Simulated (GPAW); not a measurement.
# Optical response of NaCl

Aim: the dielectric function of NaCl, and the optical constants that follow from it.

Calculated with GPAW 26.7.0; DFT, RPBE, plane-wave PAW (GPAW data sets), scalar-relativistic, RPA, optical limit.

Report form: the programs' logs are mostly left out.

### 1. The structure

The structure is cubic, space group Pm-3m (No. 221). Conventional cell: a = 2.860 Å, b = 2.860 Å, c = 2.860 Å, α = 90.00°, β = 90.00°, γ = 90.00°. Nearest to Cl lie 8 Na at 2.48 Å. Na has 8 Cl at 2.48 Å nearest. Farther neighbours and most contacts between anions are not listed.

### 2. Ground state

First the ground state: is it a metal or has it a gap?

This step: DFT, RPBE, plane-wave PAW (GPAW data sets), scalar-relativistic, ground state (GPAW 26.7.0).

gs.py reads:

```python
from ase import Atoms
from ase.dft.bandgap import bandgap
from gpaw import GPAW, PW, FermiDirac

atoms = Atoms(['Cl', 'Na'],
              cell=[[2.86000000, 0.00000000, 0.00000000],
                    [0.00000000, 2.86000000, 0.00000000],
                    [0.00000000, 0.00000000, 2.86000000]],
              scaled_positions=[[0.50000000, 0.50000000, 0.50000000],
                                [0.00000000, 0.00000000, 0.00000000]],
              pbc=[True, True, True])
atoms.calc = GPAW(mode=PW(400), xc='RPBE', kpts={'size': (8, 8, 8), 'gamma': True},
                  occupations=FermiDirac(0.05), maxiter=150, txt='gs.txt')
print('energy (eV)', atoms.get_potential_energy())
print('Fermi level (eV)', atoms.calc.get_fermi_level())
print('valence electrons', atoms.calc.get_number_of_electrons())
print('gap (eV)', bandgap(atoms.calc, output=None)[0])
print('direct gap (eV)', bandgap(atoms.calc, direct=True, output=None)[0])
atoms.calc.write('gs.gpw')
```

Run with:

```console
> OMP_NUM_THREADS=1 python gs.py
```

Wall time 4.6 s (1 thread of Arm Neoverse V1, shared host); peak memory 0.12 GiB.

Numbers from this step:

* energy: -3.437 eV
* Fermi energy: 10.48 eV
* gap on the k-mesh: 4.617 eV
* direct gap on the mesh: 4.617 eV
* electrons: 14

There is a gap, 4.62 eV on this mesh (points off the mesh can give less), so no carriers' term is needed.

### 3. Bands for the response

The response needs many more empty bands than the density does.

This step: DFT, RPBE, plane-wave PAW (GPAW data sets), scalar-relativistic, bands at fixed density (GPAW 26.7.0).

nscf.py reads:

```python
from ase.dft.bandgap import bandgap
from gpaw import GPAW, FermiDirac

calc = GPAW('gs.gpw').fixed_density(kpts={'size': (12, 12, 12), 'gamma': True}, nbands=23, convergence={'bands': 17},
                                    occupations=FermiDirac(0.001), txt='nscf.txt')
print('gap (eV)', bandgap(calc, output=None)[0])
print('direct gap (eV)', bandgap(calc, direct=True, output=None)[0])
calc.write('full.gpw', mode='all')
```

Run with:

```console
> OMP_NUM_THREADS=1 python nscf.py
```

The job ended after 12 s (1 thread; peak memory 0.14 GiB).

### 4. Dielectric function, RPA

Local fields let the induced charge screen the field inside the cell, which as a rule lowers ε, most along directions where the density is uneven.

This step: DFT, RPBE, plane-wave PAW (GPAW data sets), scalar-relativistic, RPA, optical limit (GPAW 26.7.0).

df.py reads:

```python
from gpaw.response.df import DielectricFunction

df = DielectricFunction('full.gpw', frequencies={'type': 'nonlinear', 'domega0': 0.03, 'omega2': 8},
                        ecut=80,
                        eta=0.1,
                        nbands=17,
                        txt='df.txt')
for direction in ['x']:
    df.get_dielectric_function(xc='RPA', direction=direction, filename=f'df_{direction}.csv')
```

Run with:

```console
> OMP_NUM_THREADS=1 python df.py
```

Wall time 3.9 s (1 thread); peak memory 0.21 GiB.

Numbers from this step:

```
electronic dielectric constant ε∞, mean over x, y and z (by symmetry where fewer were run) : 3.016
main peak of Im epsilon, first axis                                                        : 10.26 eV
```

The Im ε, E ∥ x has structure finer than the step of the table below, so its rows give means over 1 eV, whole bins alone (the curve runs from 0 to 25.0 eV). Peaks (eV: height): 10.2: 6.90, 11.2: 6.77, 12.7: 5.58, 13.9: 5.89, 15.5: 2.70, 19.7: 6.21.

Values under the direct gap are tails of Lorentzian lines. The Im ε, E ∥ x by photon energy; means over each step:

photon energy (eV), Im ε, E ∥ x and a bar:
```
        1       0.00 
        2       0.01 
        3       0.01 
        4       0.02 
        5       0.02 
        6       0.04 
        7       0.08 
        8       0.69 ###
        9       2.21 ###########
       10       5.23 ##########################
       11       6.09 ##############################
       12       3.73 ##################
       13       3.18 ################
       14       3.80 ###################
       15       1.85 #########
       16       1.42 #######
       17       1.21 ######
       18       1.29 ######
       19       1.56 ########
       20       3.22 ################
       21       1.56 ########
       22       0.75 ####
       23       0.38 ##
       24       0.36 ##
```

The Re ε, E ∥ x by photon energy:

photon energy (eV), Re ε, E ∥ x and a bar from the least value:
```
        0       3.02 ##################
        1       3.03 ##################
        2       3.07 ##################
        3       3.15 ##################
        4       3.27 ###################
        5       3.46 ###################
        6       3.75 ####################
        7       4.26 ######################
        8       5.53 ###########################
        9       5.83 ############################
       10       6.36 ##############################
       11       2.80 #################
       12       0.33 ########
       13      -0.72 ####
       14      -1.18 ##
       15      -0.41 #####
       16      -0.41 #####
       17       0.38 ########
       18       0.81 ##########
       19       1.53 ############
       20      -1.85 
       21      -0.59 #####
       22      -0.65 ####
       23      -0.30 ######
       24       0.13 #######
```

The Im ε, E ∥ x has structure finer than the step of the table below, so its rows give means over 0.5 eV, whole bins alone (the curve runs from 0 to 25.0 eV). Peaks (eV: height): without local fields 11.10: 11.7, 13.60: 6.07, 17.83: 2.78; with local fields 10.24: 6.90, 11.18: 6.77, 12.67: 5.58, 13.86: 5.89, 15.54: 2.70, 19.69: 6.21.

Values under the direct gap are tails of Lorentzian lines. Table of Im ε, E ∥ x by photon energy; means over each step:

| photon energy (eV) | without local fields | with local fields |
| --- | --- | --- |
| 0.5 | 0.00208 | 0.00139 |
| 1.0 | 0.00422 | 0.00282 |
| 1.5 | 0.00647 | 0.00432 |
| 2.0 | 0.00891 | 0.00594 |
| 2.5 | 0.0116 | 0.00773 |
| 3.0 | 0.0147 | 0.00977 |
| 3.5 | 0.0183 | 0.0121 |
| 4.0 | 0.0227 | 0.0150 |
| 4.5 | 0.0281 | 0.0185 |
| 5.0 | 0.0351 | 0.0230 |
| 5.5 | 0.0449 | 0.0294 |
| 6.0 | 0.0581 | 0.0378 |
| 6.5 | 0.0793 | 0.0516 |
| 7.0 | 0.116 | 0.0753 |
| 7.5 | 0.207 | 0.134 |
| 8.0 | 0.951 | 0.615 |
| 8.5 | 2.16 | 1.46 |
| 9.0 | 3.20 | 2.12 |
| 9.5 | 5.03 | 3.19 |
| 10.0 | 8.90 | 5.55 |
| 10.5 | 10.6 | 6.19 |
| 11.0 | 11.1 | 6.25 |
| 11.5 | 9.48 | 5.36 |
| 12.0 | 6.16 | 3.34 |
| 12.5 | 5.94 | 4.33 |
| 13.0 | 3.47 | 2.63 |
| 13.5 | 5.69 | 2.82 |
| 14.0 | 2.89 | 4.29 |
| 14.5 | 2.32 | 2.93 |
| 15.0 | 1.95 | 1.39 |
| 15.5 | 1.77 | 2.18 |
| 16.0 | 1.13 | 1.18 |
| 16.5 | 1.82 | 1.15 |
| 17.0 | 1.61 | 1.26 |
| 17.5 | 1.91 | 1.10 |
| 18.0 | 2.22 | 1.34 |
| 18.5 | 1.18 | 1.31 |
| 19.0 | 0.662 | 1.35 |
| 19.5 | 0.275 | 3.61 |
| 20.0 | 0.263 | 3.13 |
| 20.5 | 0.333 | 1.57 |
| 21.0 | 0.395 | 1.62 |
| 21.5 | 0.287 | 1.31 |
| 22.0 | 0.190 | 0.663 |
| 22.5 | 0.145 | 0.568 |
| 23.0 | 0.105 | 0.361 |
| 23.5 | 0.127 | 0.295 |
| 24.0 | 0.175 | 0.350 |
| 24.5 | 0.219 | 0.464 |

The loss function −Im 1/ε at q → 0, E ∥ x has structure finer than the step of the table below, so its rows give means over 1 eV, whole bins alone (the curve runs from 0 to 25.0 eV). Peaks (eV: height): 15.1: 0.817, 16.1: 1.07, 23.4: 3.57.

Values under the direct gap are tails of Lorentzian lines. Loss function −Im 1/ε at q → 0, E ∥ x against energy loss; means over each step:

energy loss (eV), loss function −Im 1/ε at q → 0, E ∥ x and a bar:
```
        1       0.00 
        2       0.00 
        3       0.00 
        4       0.00 
        5       0.00 
        6       0.00 
        7       0.00 
        8       0.02 
        9       0.05 #
       10       0.09 #
       11       0.14 ##
       12       0.26 ###
       13       0.32 ####
       14       0.24 ###
       15       0.50 ######
       16       0.72 #########
       17       0.72 #########
       18       0.55 #######
       19       0.34 ####
       20       0.29 ####
       21       0.54 #######
       22       0.74 #########
       23       1.99 #########################
       24       2.42 ##############################
```

The reflectivity at normal incidence, E ∥ x has structure finer than the step of the table below, so its rows give means over 1 eV, whole bins alone (the curve runs from 0 to 25.0 eV). Peaks (eV: height): 11.3: 33.0, 12.8: 38.5, 14.0: 36.6, 14.7: 43.6, 20.1: 43.4, 21.8: 50.8, 22.9: 44.7.

Table of reflectivity at normal incidence, E ∥ x by photon energy; means over each step:

photon energy (eV), reflectivity at normal incidence, E ∥ x (%) and a bar from the least value:
```
        1        7.3 
        2        7.5 
        3        7.8 
        4        8.3 #
        5        9.1 #
        6       10.2 ##
        7       12.2 ####
        8       16.2 #######
        9       19.5 ##########
       10       26.1 ###############
       11       29.3 ##################
       12       24.1 ##############
       13       24.3 ##############
       14       27.8 #################
       15       27.5 ################
       16       22.7 #############
       17       10.4 ##
       18        7.6 
       19        8.0 #
       20       35.9 #######################
       21       30.6 ###################
       22       44.1 ##############################
       23       39.8 ##########################
       24       15.2 ######
```

From ε follow the optical constants at some laser and lamp lines:

| wavelength (nm) | n | k | R (%) | 1/α |
| --- | --- | --- | --- | --- |
| 1550 | 1.74 | 0.001 | 7.3 | 192 µm |
| 1064 | 1.74 | 0.001 | 7.3 | 89 µm |
| 800 | 1.75 | 0.001 | 7.4 | 50 µm |
| 405 | 1.78 | 0.003 | 7.8 | 11 µm |
| 365 | 1.79 | 0.003 | 8.0 | 8.9 µm |
| 308 | 1.81 | 0.004 | 8.3 | 5.9 µm |
| 248 | 1.86 | 0.006 | 9.0 | 3.2 µm |

Below the direct gap, k and the depth come from the tails of the Lorentzian lines, not from transitions.

### 5. Outcome

```yaml
electronic_dielectric_constant_eps_infinity_mean_over_x_y_and_z_by_symmetry_where_fewer_were_run_rpa: 3.02
main_peak_of_im_epsilon_first_axis: 10.3 eV
```

What this shows: At this level (RPBE, RPA) NaCl has ε∞ = 3.02 and n = 1.74 at 1550 nm, and Im ε peaks at 10.3 eV. On the mesh the gap is 4.62 eV and the least direct gap 4.62 eV. Local fields change the static value along x from 3.64 to 3.02 (-17 %). Distinct maxima of Im ε, read by a parabola through the highest points, lie at 10.26 eV (6.9), 11.15 eV (6.8), 13.87 eV (5.9) and 19.69 eV (6.2). Excitons and phonon-assisted transitions are missing; RPBE gaps are as a rule too small, which pulls the onset down and ε∞ up. The sum runs over mesh points, so small or evenly spaced maxima can still be ripples of the mesh.

[Machine, clock and banner lines and Python warnings are left out of the logs.]

[Logs are printed without paths, hosts, clocks, repeated set-up lines and the standing remarks that a program may print on its own settings, such as how far it seeks lower states.]

[Hosts, paths, dates, database ids (printed as entryN), source tags and the programs' standing remarks are cut or masked in the printed files.]
